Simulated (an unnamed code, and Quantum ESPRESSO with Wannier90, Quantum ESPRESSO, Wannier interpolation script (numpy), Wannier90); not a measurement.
# Do two codes agree on the Hall response of ZrTi?

Aim: run one cell of ZrTi through two programs and see how far the Hall conductivities agree.

Main program and level: unnamed code, and Quantum ESPRESSO with Wannier90; PBE, plane waves, spinors with spin–orbit coupling; Wannier interpolation.

### 1. Starting point

It takes space group P-6m2 (No. 187, hexagonal). Conventional cell: a = 3.109 Å, b = 3.109 Å, c = 4.920 Å, α = 90.00°, β = 90.00°, γ = 120.00°. Nearest to Zr lie 6 Ti at 3.05 Å and 6 Zr at 3.11 Å. Nearest to Ti lie 6 Zr at 3.05 Å and 6 Ti at 3.11 Å. Farther neighbours are not listed.

Structure file:

```cif
data_structure
_symmetry_space_group_name_H-M 'P-6m2'
_symmetry_Int_Tables_number 187
_cell_length_a 3.1090
_cell_length_b 3.1090
_cell_length_c 4.9205
_cell_angle_alpha 90.000
_cell_angle_beta 90.000
_cell_angle_gamma 120.000
_cell_volume 41.19
loop_
_atom_site_label
_atom_site_type_symbol
_atom_site_symmetry_multiplicity
_atom_site_Wyckoff_symbol
_atom_site_fract_x
_atom_site_fract_y
_atom_site_fract_z
_atom_site_occupancy
Zr1 Zr 1 a 0.00000 0.00000 0.00000 1
Ti1 Ti 1 d 0.33333 0.66667 0.50000 1
```

The cell is taken from the Materials Project. The cell comes from a database of computed structures and need not be a phase that has been made.

### 2. SCF on spinors, the unnamed code

A spin Hall current needs spin–orbit coupling here, so the states are spinors from the start. The run fixes the density and the energy scale for the windows of the Wannier step. A path through the zone is solved too, as a test for the model.

File input.yaml:

```yaml
crystal:
  lattice:
    - [3.1089941869, 0.0, 0.0]
    - [-1.5544970934, 2.6924679461, 0.0]
    - [0.0, 0.0, 4.920467]
  atoms:
    - { symbol: Zr, position: [0.0, 0.0, 0.0] }
    - { symbol: Ti, position: [0.33333333, 0.66666667, 0.5] }
kpoints:
  mp_grid: { grid: [8, 8, 4] }
  band_path:
    path:
      - [0.0, 0.0, 0.0]
      - [0.5, 0.0, 0.0]
      - [0.3333333333, 0.3333333333, 0.0]
      - [0.0, 0.0, 0.0]
      - [0.0, 0.0, 0.5]
      - [0.5, 0.0, 0.5]
    npoints: 15
scf:
  occupations: { method: fermi_dirac, width: 0.05 }
  n_extra_bands: 30
  max_iter: 120
hamiltonian:
  xc: pbe
magnetization:
  noncollinear: true
  spin_orbit: true
output:
  write_bands: true
  eigenvalues: true
checkpoint:
  write: ck
```

On the command line:

```bash
$ dft run input.yaml --threads 2 --pin off --max-ram 6144MiB --backend cpu --events-out ev --progress --plain --runs-dir out
```

Numbers of over 12 decimals in the logs are rounded to 6 here.

What it wrote:

```text
scf.n_extra_bands = 30 over 24 filled bands (N_el = 24.0): the run solves 54 bands
Engine: dft, aarch64-unknown-linux-gnu
Pseudopotentials: kind: paw_fr
Pseudopotential: Zr, paw_fr, valence charge 12, recommended cutoff 420 eV (normal), Zr.paw#standard-fr
Pseudopotential: Ti, paw_fr, valence charge 12, recommended cutoff 420 eV (normal), Ti.paw#standard-fr
Functional definition: PBE
[...]
k-point 0: bands = [... 20 lower, 14.2068, 14.2068, 14.2522, 14.2522, 14.3963, 14.3963, 14.5303, 14.5303, ... 26 higher]
  k-point 1: bands = [... 20 lower, 13.8102, 13.8102, 14.0741, 14.0785, 14.1025, 14.1025, 14.1329, 14.1329, ... 26 higher]
  k-point 2: bands = [... 20 lower, 13.5353, 13.5353, 13.6013, 13.6013, 14.1078, 14.1078, 14.1359, 14.1359, ... 26 higher]
  k-point 29: bands = [... 20 lower, 12.5740, 12.5860, 12.9160, 12.9349, 13.2825, 13.2897, 13.4967, 13.5328, ... 26 higher]
[key lines of the parts left out:]
SCF converged after 10 iterations
Magnetization: |M| = 0.0000 μB,  M = (+0.0000, +0.0000, +0.0000) μB
Free energy (F): -6684.296081 eV
Fermi energy:    13.534864 eV
```

Wall time 34 s (2 threads of Arm Neoverse N1, shared host); peak memory 0.54 GiB.

This step gave:

- Fermi energy: 13.53 eV

The run, held to time reversal, converged; its Fermi energy lies at 13.53 eV on this program's zero.

### 3. Overlaps and projections

The dense sums are done on a tight-binding model made from this coarse mesh. The frozen window covers the Fermi energy, where the model has to be best; the outer window reaches high to give the trial orbitals states to project on.

Trial orbitals: Zr 5s, Zr 5p, Zr 4d, Ti 4s, Ti 4p and Ti 3d (36 spinor functions). The windows are counted from the Fermi energy of the run before: outer to 33.1 eV above it, frozen to 3.0 eV.

input.yaml, the sections that differ from step 2:

```yaml
kpoints:
  mp_grid: { grid: [8, 8, 4] }
checkpoint:
  read: ck
output:
  wannier:
    kmesh: [5, 5, 3]
    projections:
      - { species: Zr, l: s, shell: 5 }
      - { species: Zr, l: p, shell: 5 }
      - { species: Zr, l: d, shell: 4 }
      - { species: Ti, l: s, shell: 4 }
      - { species: Ti, l: p, shell: 4 }
      - { species: Ti, l: d, shell: 3 }
    seedname: w
    disentanglement:
      window: [7.53, 46.65]
      frozen_window: [7.53, 16.53]
      conv_tol: 1.0e-07
      mix: 1.0
    minimise: true
    conv_tol: 1.0e-05
    max_iter: 1500
    write_tb: true
# crystal, scf, hamiltonian, magnetization: as in step 2
```

What it wrote:

```text
Zr: the file doesn't list 5p, so it is added from the neutral free atom; the dataset's partial waves leave at most 3.6e-4 of an orbital's norm unspanned inside its sphere
Ti: the file doesn't list 4p, so it is added from the neutral free atom; the dataset's partial waves leave at most 2.0e-3 of an orbital's norm unspanned inside its sphere
[...]
Crystal: 2 atoms, lattice volume = 41.189 Å³
[...]
WARN: <dir> 3160 periodic images of 3004 elements of H(R) lie 4.88e-4 to 1.95e-3 Å beyond their element's nearest image, near the 9.77e-4 Å window within which an element is shared among its images; whether they share it moves the interpolated H(k) by 1.2e-1 eV (Frobenius norm, root mean square over the Brillouin zone); at the model's own mesh points H(k) does not change
[key lines of the parts left out:]
SCF converged after 3 iterations
Magnetization: |M| = 0.0000 μB,  M = (+0.0000, +0.0000, +0.0000) μB
Free energy (F): -6684.296081 eV
Fermi energy:    13.534863 eV
```

Wall time 97 s (2 threads); peak memory 0.62 GiB.

Numbers from this step:

```
gauge-invariant spread                         : 35.93 Å²
total spread                                   : 43.18 Å²
line searches of the spread                    : 93
subspace iterations                            : 106
mean miss of frozen states between mesh points : 0.006630 eV
```

### 4. Interpolation on dense meshes

Now the model is summed over the zone. Several meshes show the convergence; the finer ones use the symmetry of the state to skip equivalent points.

A script picks the subspace from the projections, lowers the spread by a short descent, and takes spin and orbital operators from the orthonormalised projections. Pairs of states closer than 0.02 eV are damped in the spin and orbital sums (the key broadening serves the optics alone). Meshes are rounded to multiples of the Wannier mesh, and the results are averaged over the point group, which imposes its zeros and equalities. The tops of the windows are set anew from the energies on the Wannier mesh. The key l_leaves_out drops the listed p shells from the orbital operator. 

File berry.in:

```
seed = w
model = projections
fermi_energy = 13.53486
temperature = 300
threads = 2
electrons = 8
meshes = 25 25 15  50 50 30  75 75 45
reduce_mesh = true
outer_window = 7.53 46.17
frozen_window = 7.53 16.53
subspace_iterations = 15
spread_steps = 150
start = atomic
l_leaves_out = 2 5  # p shells of the metals
broadening = 0.1
plane = -0.5 -0.0 -0.5  1 0 0  0 0 1
plane_points = 61
node_window = 0.2
node_mesh = 14
bands_file = bands.tsv
path = 0 0 0  0.5 0 0  0.33333333 0.33333333 0  0 0 0  0 0 0.5  0.5 0 0.5
check_window = 1.5
```

On the command line:

```bash
$ python berry.py berry.in
```

What it wrote:

```text
Wannier interpolation of Berry-phase quantities

 bands 84, functions 36, k-points 75 (5 5 3), neighbours 8
 states in the outer window: 64 to 67; frozen: 14 to 20
 subspace: Omega_I = 36.7947 A^2 after 15 iterations; least singular value of the projections 5.75e-02; spread descent 150 steps; share on the trial orbitals 0.9883
 total spread 47.5908 A^2
   n      centre (A)                     spread (A^2)
   1   -0.3994    0.5104    0.5012     1.5686
   2   -0.4838    0.4302   -0.5269     1.5548
   3   -0.3714    0.4413   -0.5601     1.5470
   4   -0.4959    0.4204    0.5750     1.5501
   5    0.6157    0.2586    0.4923     1.5475
   6    0.5811    0.3078   -0.5302     1.5426
[...]
sums are averaged over 24 operations of the point group (12 with time reversal)
 Fermi level of the model for 8 electrons at 300 K: 13.5075 eV (-27 meV from the typed one)

 bands on the path within 1.5 eV of the Fermi level: miss against the run's own, r.m.s. 38.2 meV, largest 279 meV (1582 levels)
 model ready after 43 s

 anomalous Hall conductivity at the Fermi level (S/cm)
   mesh            T = 0: yz          zx          xy    |  T: yz          zx          xy       seconds   points summed
   25   25   15          0.0         0.0         0.0  |         0.0         0.0         0.0      23.6      9375
   50   50   30          0.0         0.0         0.0  |         0.0         0.0         0.0      15.9      6300
   75   75   45          0.0         0.0         0.0  |         0.0         0.0         0.0      42.5     16200
 mesh 25 25 15: spin Hall z:xy x:yz y:zx    -174.9     -12.3      53.7; orbital    2512.7    5370.4    5076.7; Nernst   0.000   0.000   0.000
 mesh 50 50 30: spin Hall z:xy x:yz y:zx    -180.4      -5.9      42.7; orbital    2526.9    5362.9    5058.7; Nernst   0.000   0.000   0.000
 mesh 75 75 45: spin Hall z:xy x:yz y:zx    -180.1      -4.0      41.7; orbital    2527.1    5369.3    5058.0; Nernst   0.000   0.000   0.000
 largest part removed by the averaging on the shifted mesh 25 25 15 (noise of model and mesh): ahc 9, shc 13, ohc 54

 at the Fermi level, T = 300 K: states below 8.000, density of states 1.977 /eV a cell
[...]
plasma energies xx yy zz (eV):    3.636    3.636    3.089
[...]
spin Hall conductivity ((hbar/e) S/cm); rows current, columns field
   x         0.0        0.0        0.0
             0.0        0.0       -4.0
             0.0      -41.7        0.0
   y         0.0        0.0        4.0
             0.0        0.0        0.0
            41.7        0.0        0.0
   z         0.0     -180.1        0.0
           180.1        0.0        0.0
             0.0        0.0        0.0
 orbital (atom-centred) Hall conductivity ((hbar/e) S/cm); rows current, columns field
   x         0.0        0.0        0.0
             0.0        0.0     5369.3
             0.0    -5058.0        0.0
   y         0.0        0.0    -5369.3
             0.0        0.0        0.0
          5058.0        0.0        0.0
   z         0.0     2527.1        0.0
         -2527.1        0.0        0.0
             0.0        0.0        0.0
[...]
curvature map on 61 x 61 points: largest |Omega| x y z (A^2)       32.4       52.6       23.5

 touching points of neighbouring bands within 0.2 eV: 39 found (16 s; the search isn't exhaustive)
    k (fractional)              lower band  E-EF (eV)  Chern number
  -0.0044  -0.1374  -0.4004        7       0.006 line or unresolved
  -0.0372   0.0622  -0.2831        5      -0.004 line or unresolved
   0.0000   0.0000  -0.3333        5       0.078 line or unresolved
  -0.2680  -0.1201  -0.4935        9       0.113 line or unresolved
   0.1475   0.3001   0.2930        9       0.168 line or unresolved
   0.1405  -0.1368   0.0077        7       0.139 line or unresolved
   0.0096  -0.0155   0.3431        5       0.061 line or unresolved
  -0.1497  -0.4775  -0.2982        9       0.065 line or unresolved
  -0.1468   0.0289   0.3864        7       0.064 line or unresolved
   0.0000   0.0000   0.3333        5       0.078 line or unresolved
   0.3780   0.4711  -0.2509        9       0.139 line or unresolved
  -0.2011   0.0450  -0.1224        7      -0.175 line or unresolved
  -0.3484  -0.3498  -0.2776       10       0.067       -1
   0.0286  -0.0453   0.2855        5       0.048 line or unresolved
  -0.1448   0.3134  -0.4861        9       0.151 line or unresolved
  -0.1497  -0.1826   0.4874        9       0.122 line or unresolved
   0.2679   0.2482   0.4967       11       0.105 line or unresolved
   0.1705   0.1389   0.4826        9       0.155 line or unresolved
  -0.2416  -0.4785   0.4957       11       0.084 line or unresolved
   0.2178   0.4351  -0.4994       11       0.119 line or unresolved
   0.3142  -0.1664  -0.4840        9       0.149 line or unresolved
   0.1415   0.0290   0.0170        6      -0.045 line or unresolved
  -0.0351   0.1724   0.0180        6      -0.043 line or unresolved
   0.4696   0.2409   0.4870       11       0.076 line or unresolved
   0.2190   0.3479  -0.4998       11       0.119 line or unresolved
  -0.2145  -0.3530  -0.4998       11       0.137 line or unresolved
   0.0068  -0.1598   0.0147        6      -0.028 line or unresolved
  -0.3591  -0.3167   0.2561       11       0.106 line or unresolved
  -0.3165  -0.3487  -0.2536       11       0.103 line or unresolved
   0.3852   0.3058  -0.2406       11       0.150 line or unresolved
  -0.3584  -0.3183  -0.2464       11       0.115 line or unresolved
   0.2628   0.4832  -0.4740       11       0.093 line or unresolved
   0.3134   0.3466   0.2816       10       0.054 line or unresolved
   0.3079   0.3479  -0.2886       10       0.053       +1
   0.1538  -0.1545   0.0132        6      -0.010 line or unresolved
   0.0379  -0.1736  -0.0182        6      -0.046 line or unresolved
  -0.0093   0.1610  -0.0138        6      -0.028 line or unresolved
  -0.1462  -0.0190  -0.0165        6      -0.033 line or unresolved
   0.1859  -0.1290  -0.0125        6      -0.099 line or unresolved

 done after 150 s
```

Wall time 2.5 min (2 threads); peak memory 0.4 GiB.

Counting electrons on the dense mesh moves the Fermi energy by -27 meV from the typed one; the mesh and smearing of the self-consistent run and the miss of the model all enter. All sums of the script use the moved value.

The model follows the run's bands within 1.5 eV of the Fermi energy to 38 meV r.m.s. and 279 meV at worst, inside the 50 and 400 meV that were set as limits.

On the meshes from coarse to fine the spin Hall component z:xy at 300 K reads -175, -180 and -180 (hbar/e) S/cm. The last step changes it by under 1 %, so at the Fermi energy the sum has settled for this model.

T = 300 K, mesh [75, 75, 45]. The spin Hall conductivity by shift of the Fermi energy, zero at the neutral filling; values in (hbar/e) S/cm:

| shift of the Fermi energy (eV) | z:xy | x:yz | y:zx |
| --- | --- | --- | --- |
| -1.50 | 78.3 | 187 | 66.1 |
| -1.40 | 124 | 170 | 37.8 |
| -1.35 | 75 | 158 | 34.7 |
| -1.25 | -82.1 | 105 | -1.6 |
| -1.20 | -109 | 71.2 | -11.2 |
| -1.10 | -124 | 93.7 | 12.8 |
| -1.00 | -49.5 | 113 | 66.4 |
| -0.95 | -17.8 | 117 | 108 |
| -0.85 | -1.4 | 123 | 203 |
| -0.75 | -49.6 | 68.8 | 199 |
| -0.70 | -72 | 52.8 | 165 |
| -0.60 | -119 | -22.3 | 86.8 |
| -0.55 | -148 | -9.4 | 96.1 |
| -0.45 | -162 | 6.4 | 121 |
| -0.35 | -132 | 40.7 | 85.9 |
| -0.30 | -154 | 1.6 | 5.4 |
| -0.20 | -201 | -12.9 | 21.6 |
| -0.10 | -170 | -1.1 | 58.2 |
| -0.05 | -164 | 1.9 | 62.6 |
| 0.00 | -180 | -4 | 41.7 |
| 0.05 | -195 | -8.6 | -39.5 |
| 0.10 | -122 | -44.8 | -127 |
| 0.20 | -51.4 | -243 | -93.5 |
| 0.30 | -53.9 | -385 | 4.1 |
| 0.35 | -70.2 | -423 | 11 |
| 0.45 | -148 | -462 | -29.3 |
| 0.55 | -406 | -500 | -112 |
| 0.60 | -552 | -582 | -213 |
| 0.70 | -606 | -893 | -532 |
| 0.75 | -478 | -892 | -530 |
| 0.85 | -255 | -632 | -355 |
| 0.95 | -186 | -268 | -91.5 |
| 1.00 | -97.3 | -215 | -68.8 |
| 1.10 | 45.1 | -227 | -110 |
| 1.20 | 65.7 | -309 | -126 |
| 1.25 | 53 | -292 | -86.3 |
| 1.35 | 15.6 | -352 | -89.1 |
| 1.40 | 47.3 | -361 | -68.9 |
| 1.50 | 51.8 | -171 | 116 |

### 5. Self-consistent run, Quantum ESPRESSO

The second program starts from the same cell.

File scf.in:

```
&control
  calculation = 'scf', prefix = 'w', outdir = './tmp', pseudo_dir = './pseudo'
/
&system
  ibrav = 0, nat = 2, ntyp = 2
  ecutwfc = 71
  occupations = 'smearing', smearing = 'fd', degauss = 0.003675
  nbnd = 55
  noncolin = .true., lspinorb = .true.
/
&electrons
  conv_thr = 1e-09, mixing_beta = 0.4, mixing_mode = 'plain', electron_maxstep = 100
/
CELL_PARAMETERS angstrom
 3.10899419 0.00000000 0.00000000
 -1.55449709 2.69246795 0.00000000
 0.00000000 0.00000000 4.92046700
ATOMIC_SPECIES
 Zr 1.0 Zr.upf
 Ti 1.0 Ti.upf
ATOMIC_POSITIONS crystal
 Zr 0.00000000 0.00000000 0.00000000
 Ti 0.33333333 0.66666667 0.50000000
K_POINTS automatic
 8 8 4 0 0 0
```

On the command line:

```bash
$ OMP_NUM_THREADS=1 mpirun -n 2 pw.x -nk 2 -in scf.in > scf.out
```

What it wrote:

```text
[excerpt: banner, timings and solver notes left out]
Program PWSCF v.7.5 starts
     bravais-lattice index     =            0
     lattice parameter (alat)  =       5.8751  a.u.
     unit-cell volume          =     277.9543 (a.u.)^3
     number of atoms/cell      =            2
     number of atomic types    =            2
     number of electrons       =        24.00
     number of Kohn-Sham states=           55
[...]
Called by electrons:
     Called by c_bands:
     Called by *egterg:
     Called by h_psi:
     General routines
     Parallel routines
=------------------------------------------------------------------------------=
   JOB DONE.
=------------------------------------------------------------------------------=
=------------------------------------------------------------------------------=
   JOB DONE.
=------------------------------------------------------------------------------=
[key lines of the parts left out:]
!    total energy              =    -219.92848539 Ry
the Fermi energy is    13.6156 ev
convergence has been achieved in  10 iterations
```

Hardware: 2 MPI ranks.

Numbers from this step:

```yaml
fermi_energy: 13.62 eV
```

The run, held to time reversal, converged; its Fermi energy lies at 13.62 eV on this program's zero.

### 6. States on the Wannier mesh

This interface needs every point of a uniform mesh, without symmetry, and many empty states for the outer window.

File nscf.in:

```
&control
  calculation = 'nscf', prefix = 'w', outdir = './tmp', pseudo_dir = './pseudo', verbosity = 'low'
/
&system
  ibrav = 0, nat = 2, ntyp = 2
  ecutwfc = 71
  occupations = 'smearing', smearing = 'fd', degauss = 0.003675
  nbnd = 90
  noncolin = .true., lspinorb = .true.
  nosym = .true., noinv = .true.
/
&electrons
  conv_thr = 1e-09, mixing_beta = 0.4, mixing_mode = 'plain', electron_maxstep = 100, diago_full_acc = .true.
/
CELL_PARAMETERS angstrom
 3.10899419 0.00000000 0.00000000
 -1.55449709 2.69246795 0.00000000
 0.00000000 0.00000000 4.92046700
ATOMIC_SPECIES
 Zr 1.0 Zr.upf
 Ti 1.0 Ti.upf
ATOMIC_POSITIONS crystal
 Zr 0.00000000 0.00000000 0.00000000
 Ti 0.33333333 0.66666667 0.50000000
K_POINTS crystal
75
 0.0000000000 0.0000000000 0.0000000000 0.01333333
 0.0000000000 0.0000000000 0.3333333333 0.01333333
 0.0000000000 0.0000000000 0.6666666667 0.01333333
 ... (the rest of the uniform mesh)
```

On the command line:

```bash
$ OMP_NUM_THREADS=1 mpirun -n 2 pw.x -nk 2 -in nscf.in > nscf.out
```

What it wrote:

```text
[excerpt: banner, timings and solver notes left out]
[banner, memory and clock lines left out]
     bravais-lattice index     =            0
     lattice parameter (alat)  =       5.8751  a.u.
     unit-cell volume          =     277.9543 (a.u.)^3
     number of atoms/cell      =            2
     number of atomic types    =            2
     number of electrons       =        24.00
     number of Kohn-Sham states=           90
     kinetic-energy cutoff     =      71.0000  Ry
     charge density cutoff     =     284.0000  Ry
[...]
33.5942  33.6348  34.2991  34.3387  35.6171  35.6674  37.2395  37.2827
    38.6805  38.7533  38.9647  39.0035  40.5238  40.5276  41.0998  41.1106
    42.4770  42.4987  44.0366  44.0443  44.8418  44.8701  45.4117  45.4276
    45.8185  45.8260  47.8453  47.8586  49.2941  49.3309  50.5831  50.5848
    50.9170  50.9828
     the Fermi energy is    13.5078 ev
     (compare with:    13.6156 eV, computed in scf)
     XML data file, pseudopotentials, collected wavefunctions
```

(Part 1 of 2 ends here.)

[Logs and program files are shortened in this print: banners, set-up blocks, solver, clock and traceback lines can be left out without a mark of their own.]

[Logs are printed without paths, hosts, clocks, repeated set-up lines and the standing remarks that a program may print on its own settings, such as how far it seeks lower states.]

[Hosts, paths, dates, database ids (printed as entryN), source tags and the programs' standing remarks are cut or masked in the printed files.]

[Where a cell is said to come from a database of computed structures, the database is the Materials Project.]

[Lattice constants of own cells that a recipe calls measured were typed without a cited source.]
